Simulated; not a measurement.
# The ZnSe/CdSe superlattice along [001]: levels across the interface, part 2 of 4

Wanted: how the levels line up in the ZnSe/CdSe superlattice along [001]. Spin–orbit coupling is left out of the bands unless a step names it.

DFT, LDA, plane-wave PAW, default files, scalar-relativistic.

So far: The structure; Relaxation.

**3. Layer-resolved bands, DOS and potential**

The main run: states along the in-plane path, weighed by the side they lie on, with the projected DOS and the planar potential.

input.yaml

```yaml
crystal:
  lattice:
    - [4.2584139752, 0.0, 0.0]
    - [0.0, 4.2584139752, 0.0]
    - [0.0, 0.0, 21.9064638764]
  atoms:
    - { symbol: Zn, position: [0.0, 0.0, -0.004248791] }
    - { symbol: Se, position: [0.5, 0.0, 0.0525463268] }
    - { symbol: Zn, position: [0.5, 0.5, 0.109235806] }
    - { symbol: Se, position: [0.0, 0.5, 0.1660147587] }
    - { symbol: Zn, position: [0.0, 0.0, 0.2227477022] }
    - { symbol: Se, position: [0.5, 0.0, 0.2794730894] }
    - { symbol: Zn, position: [0.5, 0.5, 0.3362123454] }
    - { symbol: Se, position: [0.0, 0.5, 0.3925209737] }
    - { symbol: Cd, position: [0.0, 0.0, 0.4610729797] }
    - { symbol: Se, position: [0.5, 0.0, 0.5293957711] }
    - { symbol: Cd, position: [0.5, 0.5, 0.5976809956] }
    - { symbol: Se, position: [0.0, 0.5, 0.6660188017] }
    - { symbol: Cd, position: [0.0, 0.0, 0.7342963943] }
    - { symbol: Se, position: [0.5, 0.0, 0.8026245281] }
    - { symbol: Cd, position: [0.5, 0.5, 0.8708905003] }
    - { symbol: Se, position: [0.0, 0.5, 0.9395008581] }
kpoints:
  mp_grid: { grid: [6, 6, 2] }
scf:
  occupations: { method: fermi_dirac, width: 0.02 }
  n_extra_bands: 20
hamiltonian:
  xc: lda
  pseudopotentials: { kind: paw }
output:
  forces: true
  stress: true
  write_potential: true
  volumetric_format: []
  dos:
    projected: true
    de: 0.05
    e_range: [-30, 12]
    nscf_kmesh: { grid: [10, 10, 2] }
    method: { smearing: { sigma: 0.1, scheme: gaussian } }
  eigenstates:
    kpoints:
      - [0.5, 0.5, 0.0]
      - [0.46428571, 0.46428571, 0.0]
      - [0.42857143, 0.42857143, 0.0]
      - [0.39285714, 0.39285714, 0.0]
      - [0.35714286, 0.35714286, 0.0]
      - [0.32142857, 0.32142857, 0.0]
      # [... 26 more points ...]
      - [0.5, 0.4, 0.0]
      - [0.5, 0.45, 0.0]
    e_range: [-8.0, 6.0]
    unfold:
      supercell_matrix: [[1, 0, 0], [0, 1, 0], [0, 0, 1]]
      layers: { axis: 3, edges: [0.11137, 0.2885, 0.60062, 0.7885] }
```

Launch:

```console
$ dft run input.yaml --threads 3 --pin off --max-ram 8192MiB --backend cpu --events-out ev --progress --plain --runs-dir out
```

Numbers of over 12 decimals in the logs are rounded to 6 here.

Output:

```text
[...]
Crystal: 16 atoms, lattice volume = 397.254 Å³
Basis set: ecut = 420 eV, 7705 PW (Γ)
Bands: 148, of which v1, the nominal top of the filled ones, is band 128 counted from 1 (127 counted from 0)
Symmetry: 4 space group operations
[...]
k-points: 32 of 72
[...]
SCF iter   1: F=—  HF=-88531.875126 eV  |F-HF|=—  |Δ(HF+E_count)|=         —  Δρ=6.40e-3  dr2=1.28e-1  ethr=1.77e-3  ⟨swp⟩=6.0  Hψ=16205  notcnv=0  defer=17
[...]
SCF iter   9: F=-88531.838602 eV  HF=-88531.838602 eV  |F-HF|=3.30e-8  |Δ(HF+E_count)|=   4.48e-8  Δρ=3.11e-6  dr2=2.63e-8  ethr=3.91e-11  ⟨swp⟩=12.2  Hψ=34384  notcnv=0
SCF 1 converged in 9 iterations: F = -88531.838602 eV  dr2 = 2.63e-8
[...]
NSCF: frozen V_eff on 72 k-points
[...]
SCF converged after 9 iterations
Free energy (F): -88531.838602 eV
[...]
Internal energy: -88531.838602 eV  (E = F + TS)
E sigma→0 (E₀):  -88531.838602 eV
Entropy (-TS):   -0.000000 eV (-0.000 meV/atom)
Fermi energy:    7.566758 eV
[...]
--- Forces (eV/Å), atoms counted from 1 ---
  atom   1  Zn     0.00000000     0.00000000     0.00356314
  atom   2  Se     0.00000000     0.00000000    -0.00134131
  atom   3  Zn     0.00000000     0.00000000     0.00215626
  atom   4  Se     0.00000000     0.00000000    -0.00234192
  atom   5  Zn     0.00000000     0.00000000     0.00144518
  atom   6  Se     0.00000000     0.00000000    -0.00287362
  atom   7  Zn     0.00000000     0.00000000     0.00251873
  atom   8  Se     0.00000000     0.00000000    -0.00147326
  atom   9  Cd     0.00000000     0.00000000     0.00412405
  atom  10  Se     0.00000000     0.00000000    -0.00291057
  atom  11  Cd     0.00000000     0.00000000     0.00352881
  atom  12  Se     0.00000000     0.00000000    -0.00382847
  atom  13  Cd     0.00000000     0.00000000     0.00227432
  atom  14  Se     0.00000000     0.00000000    -0.00253915
  atom  15  Cd     0.00000000     0.00000000     0.00276228
  atom  16  Se     0.00000000     0.00000000    -0.00503328
  max |Σ_I F_I| component: 3.12e-5 eV/Å
--- Stress (GPa, compression-positive) ---
       -2.502443       0.000000       0.000000
        0.000000      -2.482937       0.000000
        0.000000       0.000000      -0.006417
  P = ⅓ Tr σ = -1.6639 GPa (-16.639 kbar)
--- Band table (eV; the first three rows and the last of 32) ---
  k-point 0: bands = [... 124 lower, 6.7133, 7.1291, 7.1302, 7.3073, 7.8262, 9.3550, 9.3623, 9.4412, ... 16 higher]
  k-point 1: bands = [... 124 lower, 6.9036, 6.9048, 7.0792, 7.0802, 8.4655, 8.5678, 9.3988, 9.6007, ... 16 higher]
  k-point 2: bands = [... 124 lower, 6.8582, 6.9441, 7.0314, 7.0565, 9.0027, 9.4579, 9.5686, 9.7936, ... 16 higher]
  k-point 31: bands = [... 124 lower, 5.1583, 5.1622, 5.3992, 5.3993, 10.3801, 10.3908, 10.5047, 10.5293, ... 16 higher]
```

Run time: 5.7 min. Hardware: 3 threads of Intel Xeon at 2.80GHz (Skylake/Cascade Lake), shared host; peak memory 2.8 GiB.

This step gave:

```
free energy                                    : -88531.8386 eV
pressure                                       : -1.664 GPa
gap on the k-mesh                              : 0.5190 eV
zero of energy                                 : valence-band maximum
share of occupied states in no projected shell : 0.011 of the occupied states in the window
```

A(k,E), total over k along the path and E. Zero: valence-band maximum.

Ten even steps from '_' (0.2 eV⁻¹) to '@' (22.5 eV⁻¹), each cell a mean:
```
::..........::::::..____..............::::::----------::..........::::
__..::::....::::::::......................__________..::::::::::::..__
::::..::----::::::::....__________....________________..::::::....::::
------::::::::::::::::::::::::::::....____________......::------------
..........____......::............::................::::..............
__________________....................::::::..........________________
________________________................____........__________________
______________________________________________________________________
______________________________________________________________________
________________________..........____________________________________
______________....::::::::--::--::::::::::::........__________________
__________::--::::::::::::::::::::::::::----====--------::..__________
..::::====--::::::..::::--------::::::....::----------------====--::..
++++==--::::....::::::::::::::::::--::::::............----------==++++
::::::::::::::::::::::..::::::::::..........______________..::::::::::
________....::::........____..____....__....__________________________
......::::::::..........................................::::::::......
......::::::......____________________....::::::::::::::::::::::......
::::......__________________________________......................::::
::::::::::::::::::......................::::::......::::::::::::::::::
@@@@@@@@@@@@@@@@@@@@@@@@@@@@@@@@@@@@@@@@@@@@@@@@@@@@@@@@@@@@@@@@@@@@@@
------------::::::::::::::::::::::::::::::::::::::--------------------
```
Columns: k along the path (Å⁻¹) from 0 to 2.52; rows upwards: E (eV) from -7.44 to 5.84.

A(k,E), ZnSe middle over k along the path and E. Zero: valence-band maximum.

Ten even steps from '_' (0.04 eV⁻¹) to '@' (7.90 eV⁻¹), each cell a mean:
```
......______......____________________............::::................
____....____........__________________________________....__......____
....__....::......______________________________________......____....
..........__......::..............______________________..............
__________________......__________..________________....______________
______________________......................__________________________
__________________________......______________________________________
______________________________________________________________________
______________________________________________________________________
______________________________________________________________________
________________............................__________________________
__________..................................................__________
......::::........__..................__....::::::::::......::::......
::::::....________..........................________..::::......::::::
..................::......::::::........__________________............
____________......____________________________________________________
____________..__........__________....________________________________
____..............____________________....................::::....____
::::......__________________________________......................::::
::::::::::::::::::::::..............::::::::::......::::::::::::::::::
@@@@@@@@@@@@@@@@@@@@@@@@@@@@@@@@@@@@@@@@@@@@@@@@@@@@@@@@@@@@@@@@@@@@@@
........................::::::::::....................................
```
Columns: k along the path (Å⁻¹) from 0 to 2.52; rows upwards: E (eV) from -7.44 to 5.84.

A(k,E), CdSe middle over k along the path and E. Zero: valence-band maximum.

Values in eV⁻¹, 12 rows by 16 columns, each cell a mean:
```
0.41 0.52 0.59 0.95 0.71 0.64 0.65 0.71 0.91 0.90 0.78 0.93 1.03 0.77 0.62 0.41
1.23 1.12 1.21 0.88 0.98 0.73 0.53 0.66 0.50 0.16 0.12 0.15 0.47 0.82 1.01 1.24
0.71 0.71 0.53 0.59 0.48 0.68 0.90 0.74 0.59 0.57 0.62 0.70 0.73 0.76 0.78 0.71
0.08 0.06 0.05 0.06 0.29 0.39 0.38 0.37 0.44 0.44 0.38 0.27 0.12 0.05 0.06 0.08
0.04 0.03 0.04 0.05 0.07 0.18 0.25 0.23 0.10 0.07 0.07 0.06 0.05 0.04 0.03 0.04
0.05 0.06 0.09 0.27 0.62 0.83 1.02 0.95 0.83 0.66 0.52 0.39 0.16 0.08 0.06 0.05
0.32 0.69 1.10 1.18 0.99 1.12 1.17 1.11 1.05 1.18 1.40 1.49 1.53 1.11 0.65 0.32
1.92 1.51 1.07 1.00 1.10 0.87 0.76 0.80 0.81 0.59 0.40 0.43 0.62 1.10 1.56 1.92
0.31 0.49 0.72 0.70 0.52 0.46 0.35 0.43 0.53 0.57 0.44 0.42 0.42 0.41 0.37 0.30
0.96 0.81 0.57 0.40 0.30 0.24 0.22 0.24 0.33 0.56 0.80 0.82 0.82 0.85 0.92 0.96
0.11 0.10 0.09 0.08 0.07 0.06 0.06 0.06 0.07 0.08 0.11 0.12 0.11 0.10 0.10 0.11
1.24 1.16 0.94 0.74 0.61 0.52 0.47 0.52 0.61 0.71 0.85 0.91 0.97 1.08 1.18 1.24
```
Columns: k along the path (Å⁻¹) from 0 to 2.52; rows upwards: E (eV) from -7.44 to 5.84.

Peaks of A(k,E) at the labelled points: for each region the eleven nearest the zero at most, each over 6 % of that point's highest, and the highest may be left out; weight and spread sum the levels within three half widths or 0.3 eV, so near peaks share levels. Peaks of the spectral function, the first 40 of 90 rows:

```
point    weight on  E (eV)  A (1/eV)  weight near the peak  rms spread of levels (eV)
    M        total   -7.28     9.567                     9                      0.192
    M        total    -6.5     28.41                    20                       0.15
    M        total    -5.2     8.661                     4                       0.05
    M        total    -4.4     9.047                     4                      0.022
    M        total    -2.7     10.84                    12                      0.191
    M        total   -2.34     18.03                    14                      0.225
    M        total    2.88     4.725                     2                      0.002
    M        total    3.84     10.59                     6                      0.094
    M        total    4.38     6.835                     4                      0.104
    M        total     5.6     8.581                     4                       0.02
    M  ZnSe middle   -6.52     10.01                 7.228                       0.16
    M  ZnSe middle    -5.2     3.176                 1.546                       0.05
    M  ZnSe middle   -2.74     3.018                  2.11                      0.194
    M  ZnSe middle   -2.34     2.156                  2.46                      0.256
    M  ZnSe middle    -1.9     1.949                 1.348                      0.174
    M  ZnSe middle    2.88     0.641                 0.267                      0.002
    M  ZnSe middle    3.88      1.73                 0.899                      0.085
    M  ZnSe middle    4.56     1.418                 0.704                      0.087
    M  ZnSe middle     5.6     2.388                 1.123                      0.019
    M  CdSe middle   -7.28     3.387                 3.023                       0.21
    M  CdSe middle    -4.4     2.824                  1.34                      0.022
    M  CdSe middle   -2.32      4.45                 2.667                      0.151
    M  CdSe middle    2.88     1.083                 0.465                      0.002
    M  CdSe middle    3.84     2.089                 1.269                        0.1
    M  CdSe middle    4.36     1.461                 0.724                      0.093
    M  CdSe middle     5.6     0.901                 0.411                      0.023
    Γ        total    -2.8     9.491                     6                      0.196
    Γ        total   -2.38     6.462                     8                       0.32
    Γ        total   -2.04     6.329                     4                      0.175
    Γ        total   -1.44     12.17                     6                      0.058
    Γ        total   -0.64     8.943                     4                      0.046
    Γ        total   -0.16     6.405                     5                      0.242
    Γ        total    0.52     2.894                     1                          0
    Γ        total    2.08     7.082                     4                       0.11
    Γ        total    2.74      4.91                     4                      0.291
    Γ        total    3.14      4.11                     4                      0.286
    Γ        total    3.56     6.686                     6                       0.25
    Γ  ZnSe middle    -3.8     1.084                  0.44                      0.012
    Γ  ZnSe middle    -2.8      3.07                  1.69                      0.165
    Γ  ZnSe middle    -2.4      1.21                 1.922                      0.274
```

The DOS has structure finer than the step of the table below, so its rows give means over 1 eV, whole bins alone (the curve runs from -15.1 to 5.59 eV). Peaks (eV: height): total -12.5: 41.1, -7.7: 75.7, -6.5: 86.4, -1.5: 16.3; Se 4p -6.7: 4.85, -4.4: 9.43, -1.5: 14.5, -1.1: 13.1; Zn 3d -6.5: 83.8; Cd 4d -7.7: 74.1; Se 4s -12.5: 36.6.

* holds the states left over by the projection beside any projected weight of its own, shared among the starred shells. Table of DOS by E, zero at the valence-band maximum; means over each step; 7 of 9 lines; values in states/eV/cell:

```
E (eV)    total   Se 4p    Zn 3d    Cd 4d    Se 4s    Cd 5s    Zn 4s
   -14  0.00699  2.0e-5        0        0  0.00495   1.0e-4  0.00188
   -13     10.6  0.0410    0.131    0.300     8.97    0.507    0.643
   -12     5.37  0.0103    0.103    0.222     4.85    0.101   0.0632
   -11        0       0        0        0        0        0        0
   -10        0       0        0        0        0        0        0
    -9        0       0        0        0        0        0        0
    -8     36.5    1.16    0.110     34.9    0.143    0.101   0.0291
    -7     28.9    1.30     23.9     3.27    0.240   0.0553    0.154
    -6     14.6   0.181     14.1   0.0725    0.137   0.0172   0.0683
    -5     5.54    3.36    0.350   0.0435    0.138    0.285     1.31
    -4     7.71    4.61    0.291    0.202    0.332     1.62    0.543
    -3     7.44    6.04    0.266    0.169    0.198    0.298    0.205
    -2     13.9    12.2    0.338    0.337    0.116    0.188    0.144
    -1     11.9    10.6    0.288    0.363   0.0505   0.0710   0.0569
     0     1.49    1.34   0.0430   0.0507  0.00417  0.00431  0.00473
     1    0.120  0.0336   5.6e-4   7.3e-4   0.0207   0.0431   0.0187
     2     1.78   0.439  0.00399  0.00366    0.164    0.452    0.417
     3     7.71    1.66   0.0133   0.0109    0.339     1.54     1.40
     4     8.83    1.80   0.0117   0.0133    0.157     1.47     1.28
     5     9.11    1.04  0.00829   0.0103   0.0330    0.547    0.598
```

This run's widths, added to any smearing of the DOS itself: Gaussian 0.3 eV, Lorentzian 0.1 eV plus 0.08 an eV of depth. Intensity against binding energy, zero at the valence-band maximum; values in % of the maximum within 13 eV:

```
binding energy (eV)  21.2 eV  40.8 eV  100 eV  1486.7 eV  8047.8 eV
                 -1     1.71    0.337   0.308      0.591      0.962
                  0     10.8    0.856   0.652       2.13       3.87
                  1     86.4     4.61    2.76       14.2       27.7
                  2     93.0     4.86    3.23       15.6       32.0
                  3     48.6     3.21    2.89       9.47       21.0
                  4     34.1     3.49    3.89       9.18       24.5
                  5     29.0     4.50    7.24       9.98       20.0
                  6     16.5     12.8    38.4       22.5       13.3
                  7     30.9     36.0    55.5       48.7       32.1
                  8     48.1     91.4    20.9       91.2       75.2
                  9     7.32     12.7    4.21       13.3       13.0
                 10     2.43     3.89    1.84       4.76       8.20
                 11     1.26     2.08    1.40       3.87       14.2
                 12        -     2.33    2.76       9.67       57.1
                 13        -     2.23    3.18       11.7       73.8
                 14        -    0.835   0.936       3.06       17.2
                 15        -    0.490   0.459       1.31       6.30
```

Maxima picked by a test of local sharpness, so broad peaks and shoulders can be missing; peaks within 0.45 eV of a curve's cut are left out. Valence peaks, by row:

```
photon energy (eV)  binding energy (eV)  height (% of the maximum within 13 eV)  main shell  its share (%)
              21.2                 7.84                                   52.14       Cd 4d          81.11
              21.2                 6.64                                   38.02       Zn 3d          55.32
              21.2                 4.39                                    43.8       Se 4p          95.76
              21.2                 1.59                                     100       Se 4p          98.52
              40.8                 7.84                                     100       Cd 4d          98.16
               100                12.54                                    4.28       Se 4s          73.53
               100                 6.54                                     100       Zn 3d          97.97
              1487                12.54                                   15.88       Se 4s           84.1
              1487                 7.84                                     100       Cd 4d          94.79
              1487                 6.64                                   55.63       Zn 3d          73.72
              1487                 4.39                                   11.55       Se 4p          49.68
              1487                 1.59                                   16.42       Se 4p          82.11
              8048                12.59                                     100       Se 4s          95.28
              8048                 7.84                                    82.4       Cd 4d          90.41
              8048                 4.34                                   31.08       Se 4p          38.38
              8048                 1.64                                   32.77       Se 4p          85.29
```

The planar mean, electrostatic potential oscillates, so the rows of the table below give means over windows of 1 Å about each position, cut where the curve ends. Its maxima inside the range that stand out by 2 % of the span (Å: eV): 1.2: -0.720, 3.7: -0.718, 6.1: -0.722, 8.8: -0.489, 9.5: -0.966, 11.5: -0.266, 14.6: -0.260, 15.5: -0.942, 17.5: -0.266, 19.7: -0.969, 20.4: -0.482. Its minima: 2.3: -2.23, 4.8: -2.23, 7.3: -2.23, 9.3: -1.02, 10.1: -1.73, 13.1: -1.70, 15.3: -0.985, 16.1: -1.71, 19.1: -1.72, 19.9: -1.01.

From the valence-band maximum. Table of planar mean, electrostatic potential by z; means over each step:

z (Å), planar mean, electrostatic potential (eV) and a bar from the least value:
```
        0      -2.12 #
        1      -1.07 #####################
        2      -1.99 ###
        3      -1.71 #########
        4      -1.32 ################
        5      -2.16 
        6      -1.05 #####################
        7      -2.01 ###
        8      -1.62 ##########
        9      -0.71 ############################
       10      -1.40 ###############
       11      -0.73 ###########################
       12      -0.59 ##############################
       13      -1.38 ###############
       14      -0.73 ###########################
       15      -0.59 ##############################
       16      -1.38 ###############
       17      -0.72 ############################
       18      -0.60 ##############################
       19      -1.40 ###############
       20      -0.80 ##########################
       21      -1.33 ################
```

(Part 2 of 4 ends here.)

[Logs are printed without paths, hosts, clocks, repeated set-up lines and the standing remarks that a program may print on its own settings, such as how far it seeks lower states.]

[Hosts, paths, dates, database ids (printed as entryN), source tags and the programs' standing remarks are cut or masked in the printed files.]

[Maps of the electrostatic potential energy from the program leave out the sawtooth potential of an applied field or a dipole correction, so their vacuum need not be flat; work functions include it.]
